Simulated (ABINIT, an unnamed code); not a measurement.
## Lithium (Im-3m): phonons and their coupling to the electrons

Wanted: the coupling constant λ of Lithium (Im-3m) at ambient pressure.

Program: ABINIT 10.8.3. Level of theory: DFT PBE, scalar-relativistic, plane waves, PseudoDojo norm-conserving pseudopotentials. Results are calculated unless marked as measured.

### 1. The starting structure

The structure is cubic, space group Im-3m (No. 229). The conventional cell has a = 3.509 Å, b = 3.509 Å, c = 3.509 Å, α = 90.00°, β = 90.00°, γ = 90.00°. Li has 8 Li at 3.04 Å nearest.

Coordinates:

```cif
data_structure
_symmetry_space_group_name_H-M 'Im-3m'
_symmetry_Int_Tables_number 229
_cell_length_a 3.5093
_cell_length_b 3.5093
_cell_length_c 3.5093
_cell_angle_alpha 90.000
_cell_angle_beta 90.000
_cell_angle_gamma 90.000
_cell_volume 43.22
loop_
_atom_site_label
_atom_site_type_symbol
_atom_site_symmetry_multiplicity
_atom_site_Wyckoff_symbol
_atom_site_fract_x
_atom_site_fract_y
_atom_site_fract_z
_atom_site_occupancy
Li1 Li 2 a 0.00000 0.00000 0.00000 1
```

### 2. A probe with smearing

A first run with smearing and empty bands tells whether the crystal has a gap, which decides between fixed occupations and smearing later on.

probe.abi

```
# ground state
tolvrs 1.0d-08
prtden 1
prtwf 1

# basis, mesh and filling
ecut 33.0
ngkpt 8 8 8
nshiftk 1
shiftk 0.0 0.0 0.0
istwfk *1
occopt 7
tsmear 0.005
nband 6
nstep 100
diemac 9.0
prtebands 0
prtgsr 0

# cell and atoms
acell 5.743147828 5.743147828 5.743147828
rprim 
    -0.5773502692 0.5773502692 0.5773502692
    0.5773502692 -0.5773502692 0.5773502692
    0.5773502692 0.5773502692 -0.5773502692
ntypat 1
znucl 3
natom 1
typat 1
xred 
    0.0 0.0 0.0
pp_dirpath "./pseudo"
pseudos "Li.upf"
```

Run with:

```sh
OMP_NUM_THREADS=1 mpirun -n 8 abinit probe.abi > probe.log
```

Numbers of over 12 decimals in the logs are rounded to 6 here.

probe.abo, the main output file:

```text
[banners, grids, parts of the stress and lines that vanish by symmetry left out]
- input  file    -> probe.abi
- output file    -> probe.abo
- root for input  files -> probei
[...]
Symmetries : space group Im -3 m (#229); Bravais cI (body-center cubic)
[...]
mpw =        1340          nfft =       27000          nkpt =          29
[...]
== DATASET  1 ==================================================================
[...]
cutoff_energies: {ecut:  33.0, pawecutdg:  -1.0, }
[...]
ETOT  1  -7.201859    -7.202E+00 1.642E-02 2.688E-01
 ETOT  2  -7.203728    -1.869E-03 5.197E-04 3.980E-03
 ETOT  3  -7.203728    -2.353E-07 2.181E-04 9.646E-05
 ETOT  4  -7.203728    -5.605E-09 8.942E-05 9.735E-07
 ETOT  5  -7.203728    -2.929E-11 2.509E-05 4.153E-08
 ETOT  6  -7.203728    -1.198E-12 8.311E-06 1.000E-10
 At SCF step    6       vres2   =  1.00E-10 < tolvrs=  1.00E-08 =>converged.
[...]
sigma(1 1)=  3.51803446E-05  sigma(3 2)=  0.00000000E+00
  sigma(2 2)=  3.51803446E-05  sigma(3 1)=  0.00000000E+00
  sigma(3 3)=  3.51803446E-05  sigma(2 1)=  0.00000000E+00
[...]
convergence: {deltae: -1.198E-12, res2:  1.000E-10, residm:  8.311E-06, diffor: null, }
etotal    :  -7.20372795E+00
[...]
sigma(1 1)=  3.51803446E-05  sigma(3 2)=  0.00000000E+00
  sigma(2 2)=  3.51803446E-05  sigma(3 1)=  0.00000000E+00
  sigma(3 3)=  3.51803446E-05  sigma(2 1)=  0.00000000E+00
[...]
- sigma(1 1)=  1.03504147E+00  sigma(3 2)=  0.00000000E+00
- sigma(2 2)=  1.03504147E+00  sigma(3 1)=  0.00000000E+00
- sigma(3 3)=  1.03504147E+00  sigma(2 1)=  0.00000000E+00
[...]
fcart     -0.0000000000E+00 -0.0000000000E+00 -0.0000000000E+00
           strten      3.5180344640E-05  3.5180344640E-05  3.5180344640E-05
================================================================================

[key lines of the parts left out:]
pressure_GPa:  -1.0350E+00
```

It took 1.7 s on 8 MPI ranks of Arm Neoverse V2, shared host; 13 s of CPU time.

This step gave:

```yaml
volume_per_atom: 21.61 Å³
pressure: -1.035 GPa
gap_on_the_k_mesh: 0 eV
```

No gap opens on this mesh, so smearing is kept; the printed pressure holds the stress of the finite basis too.

### 3. Relaxation

The harmonic expansion needs vanishing forces, and a free crystal bears no stress, so cell and atoms are brought to rest. Stress is more sensitive to the basis than forces are: the last 3 Ha under the cutoff are smoothed with ecutsm, and the cutoff is raised above that of the later runs.

relax.abi

```
# relaxation
ionmov 2
optcell 2
dilatmx 1.08
ntime 40
tolmxf 1.0d-05
tolvrs 1.0d-14
prtwf 0
prtden 0
chksymtnons 0

# basis, mesh and filling
ecut 41.0
ecutsm 3.0
ngkpt 12 12 12
nshiftk 1
shiftk 0.0 0.0 0.0
istwfk *1
occopt 7
tsmear 0.01
nband 6
nstep 100
diemac 1000000.0
prtebands 0
prtgsr 0

# cell and atoms
acell 5.743147828 5.743147828 5.743147828
rprim 
    -0.5773502692 0.5773502692 0.5773502692
    0.5773502692 -0.5773502692 0.5773502692
    0.5773502692 0.5773502692 -0.5773502692
ntypat 1
znucl 3
natom 1
typat 1
xred 
    0.0 0.0 0.0
pp_dirpath "./pseudo"
pseudos "Li.upf"
```

Run with:

```sh
OMP_NUM_THREADS=1 mpirun -n 8 abinit relax.abi > relax.log
```

relax.abo, the main output file:

```text
[banners, grids, parts of the stress and lines that vanish by symmetry left out]
- input  file    -> relax.abi
- output file    -> relax.abo
- root for input  files -> relaxi
[...]
Symmetries : space group Im -3 m (#229); Bravais cI (body-center cubic)
[...]
mpw =        2334          nfft =       46656          nkpt =          72
[...]
== DATASET  1 ==================================================================
[...]
cutoff_energies: {ecut:  41.0, pawecutdg:  -1.0, }
[...]
ETOT  1  -7.201441    -7.201E+00 2.665E-02 4.744E-01
 ETOT  2  -7.204365    -2.924E-03 2.691E-04 8.702E-03
 ETOT  3  -7.204366    -8.993E-08 2.338E-04 1.492E-04
 ETOT  4  -7.204366    -2.717E-09 1.012E-04 3.325E-06
 ETOT  5  -7.204366    -3.741E-11 2.236E-04 2.294E-07
[...]
At SCF step    9       vres2   =  7.87E-17 < tolvrs=  1.00E-14 =>converged.
[...]
sigma(1 1)=  2.56455116E-05  sigma(3 2)=  0.00000000E+00
  sigma(2 2)=  2.56455116E-05  sigma(3 1)=  0.00000000E+00
  sigma(3 3)=  2.56455116E-05  sigma(2 1)=  0.00000000E+00
[...]
convergence: {deltae: -1.119E-13, res2:  7.874E-17, residm:  3.448E-05, diffor: null, }
etotal    :  -7.20436559E+00
[...]
ETOT  1  -7.204373    -7.204E+00 1.192E-05 1.848E-02
[...]
At SCF step    8       vres2   =  7.25E-17 < tolvrs=  1.00E-14 =>converged.
[...]
sigma(1 1)=  2.47630095E-05  sigma(3 2)=  0.00000000E+00
  sigma(2 2)=  2.47630095E-05  sigma(3 1)=  0.00000000E+00
  sigma(3 3)=  2.47630095E-05  sigma(2 1)=  0.00000000E+00
[...]
convergence: {deltae: -2.220E-13, res2:  7.245E-17, residm:  6.675E-08, diffor: null, }
etotal    :  -7.20437407E+00
[...]
ETOT  1  -7.203892    -7.204E+00 1.461E-02 1.258E+01
[...]
At SCF step    9       vres2   =  2.11E-17 < tolvrs=  1.00E-14 =>converged.
[...]
sigma(1 1)= -1.46419147E-06  sigma(3 2)=  0.00000000E+00
  sigma(2 2)= -1.46419147E-06  sigma(3 1)=  0.00000000E+00
  sigma(3 3)= -1.46419147E-06  sigma(2 1)=  0.00000000E+00
[...]
convergence: {deltae:  9.504E-14, res2:  2.111E-17, residm:  1.557E-09, diffor: null, }
etotal    :  -7.20448006E+00
[...]
ETOT  1  -7.204479    -7.204E+00 8.220E-08 3.752E-02
[...]
ETOT  7  -7.204480    -7.017E-14 3.074E-12 1.497E-13
 ETOT  8  -7.204480     4.974E-14 1.852E-13 9.107E-17
 At SCF step    8       vres2   =  9.11E-17 < tolvrs=  1.00E-14 =>converged.
[...]
sigma(1 1)=  7.27441696E-08  sigma(3 2)=  0.00000000E+00
  sigma(2 2)=  7.27441696E-08  sigma(3 1)=  0.00000000E+00
  sigma(3 3)=  7.27441696E-08  sigma(2 1)=  0.00000000E+00
[...]
convergence: {deltae:  4.974E-14, res2:  9.107E-17, residm:  1.852E-13, diffor: null, }
etotal    :  -7.20448038E+00
[...]
At Broyd/MD step   4, gradients are converged :
[...]
sigma(1 1)=  7.27441696E-08  sigma(3 2)=  0.00000000E+00
  sigma(2 2)=  7.27441696E-08  sigma(3 1)=  0.00000000E+00
  sigma(3 3)=  7.27441696E-08  sigma(2 1)=  0.00000000E+00
[...]
- sigma(1 1)=  2.14020736E-03  sigma(3 2)=  0.00000000E+00
- sigma(2 2)=  2.14020736E-03  sigma(3 1)=  0.00000000E+00
- sigma(3 3)=  2.14020736E-03  sigma(2 1)=  0.00000000E+00
[...]
fcart     -0.0000000000E+00 -0.0000000000E+00 -0.0000000000E+00
           strten      7.2744169577E-08  7.2744169577E-08  7.2744169577E-08
================================================================================

[key lines of the parts left out:]
pressure_GPa:  -2.1402E-03
Total energy (etotal) [Ha]= -7.20448037517012E+00
```

Elapsed: 9.6 s, on 8 MPI ranks; 76 s of CPU time.

Relaxation path:

```csv
step,energy less that of the first step (eV),largest force (eV/Å),volume (Å³)
1,0.0000,0.0000,21.61
2,-0.0002,0.0000,21.56
3,-0.0031,0.0000,20.28
4,-0.0031,0.0000,20.34
```

```csv
"conventional cell, symmetrised",before,after,change
a (Å),3.509,3.439,-2.0 %
b (Å),3.509,3.439,-2.0 %
c (Å),3.509,3.439,-2.0 %
volume (Å³/atom),21.61,20.34,-5.9 %
```

The relaxed structure:

```xyz
1
Lattice="-1.7197 1.7197 1.7197 1.7197 -1.7197 1.7197 1.7197 1.7197 -1.7197" Properties=species:S:1:pos:R:3 pbc="T T T"
Li    0.0000    0.0000    0.0000
```

Read from the output:

```yaml
volume_per_atom: 20.34 Å³
pressure: -0.002140 GPa
```

The volume changes by -5.9 % in this run and stands -5.9 % from the first cell.

### 4. Ground state

The response is built on these wavefunctions, so the potential is converged far more tightly than an energy would need. Smearing stays on, as the first look found no gap above 0.3 eV.

gs.abi

```
# ground state
tolvrs 1.0d-16
prtden 1
prtwf 1

# basis, mesh and filling
ecut 33.0
ngkpt 12 12 12
nshiftk 1
shiftk 0.0 0.0 0.0
istwfk *1
occopt 7
tsmear 0.01
nband 6
nstep 100
diemac 1000000.0
prtebands 0
prtgsr 0

# cell and atoms
acell 5.62866892 5.62866892 5.62866892
rprim 
    -0.5773502692 0.5773502692 0.5773502692
    0.5773502692 -0.5773502692 0.5773502692
    0.5773502692 0.5773502692 -0.5773502692
ntypat 1
znucl 3
natom 1
typat 1
xred 
    0.0 0.0 0.0
pp_dirpath "./pseudo"
pseudos "Li.upf"
```

Run with:

```sh
OMP_NUM_THREADS=1 mpirun -n 8 abinit gs.abi > gs.log
```

gs.abo, the main output file:

```text
[banners, grids, parts of the stress and lines that vanish by symmetry left out]
- input  file    -> gs.abi
- output file    -> gs.abo
- root for input  files -> gsi
[...]
Symmetries : space group Im -3 m (#229); Bravais cI (body-center cubic)
[...]
mpw =        1264          nfft =       27000          nkpt =          72
[...]
== DATASET  1 ==================================================================
[...]
cutoff_energies: {ecut:  33.0, pawecutdg:  -1.0, }
[...]
ETOT  1  -7.202691    -7.203E+00 2.277E-02 3.079E-01
 ETOT  2  -7.204382    -1.691E-03 2.953E-03 1.434E-03
 ETOT  3  -7.204382    -3.866E-08 3.660E-04 6.779E-05
 ETOT  4  -7.204382    -2.056E-09 4.899E-04 2.278E-06
 ETOT  5  -7.204382    -5.128E-11 1.491E-04 1.081E-07
 ETOT  6  -7.204382    -3.044E-12 1.043E-04 4.746E-10
 ETOT  7  -7.204382     1.155E-14 9.575E-05 1.816E-12
 ETOT  8  -7.204382     1.066E-13 5.979E-05 4.745E-15
 ETOT  9  -7.204382    -3.908E-13 4.924E-05 1.081E-17
 At SCF step    9       vres2   =  1.08E-17 < tolvrs=  1.00E-16 =>converged.
[...]
sigma(1 1)=  1.03092685E-05  sigma(3 2)=  0.00000000E+00
  sigma(2 2)=  1.03092685E-05  sigma(3 1)=  0.00000000E+00
  sigma(3 3)=  1.03092685E-05  sigma(2 1)=  0.00000000E+00
[...]
convergence: {deltae: -3.908E-13, res2:  1.081E-17, residm:  4.924E-05, diffor: null, }
etotal    :  -7.20438157E+00
[...]
sigma(1 1)=  1.03092685E-05  sigma(3 2)=  0.00000000E+00
  sigma(2 2)=  1.03092685E-05  sigma(3 1)=  0.00000000E+00
  sigma(3 3)=  1.03092685E-05  sigma(2 1)=  0.00000000E+00
[...]
- sigma(1 1)=  3.03309151E-01  sigma(3 2)=  0.00000000E+00
- sigma(2 2)=  3.03309151E-01  sigma(3 1)=  0.00000000E+00
- sigma(3 3)=  3.03309151E-01  sigma(2 1)=  0.00000000E+00
[...]
fcart     -0.0000000000E+00 -0.0000000000E+00 -0.0000000000E+00
           strten      1.0309268515E-05  1.0309268515E-05  1.0309268515E-05
================================================================================

[key lines of the parts left out:]
pressure_GPa:  -3.0331E-01
```

Elapsed: 2.6 s, on 8 MPI ranks; 20 s of CPU time.

Numbers from this step:

- pressure: -0.3033 GPa

The cell stands at -0.30 GPa: the relaxation ran with a smoothed and higher cutoff, and the difference is a stress of the finite basis.

(Part 1 of 6 ends here.)

[Host names and launcher messages were left out of these logs when they were recorded.]

[Logs are printed without paths, hosts, clocks, repeated set-up lines and the standing remarks that a program may print on its own settings, such as how far it seeks lower states.]

[Hosts, paths, dates, database ids (printed as entryN), source tags and the programs' standing remarks are cut or masked in the printed files.]
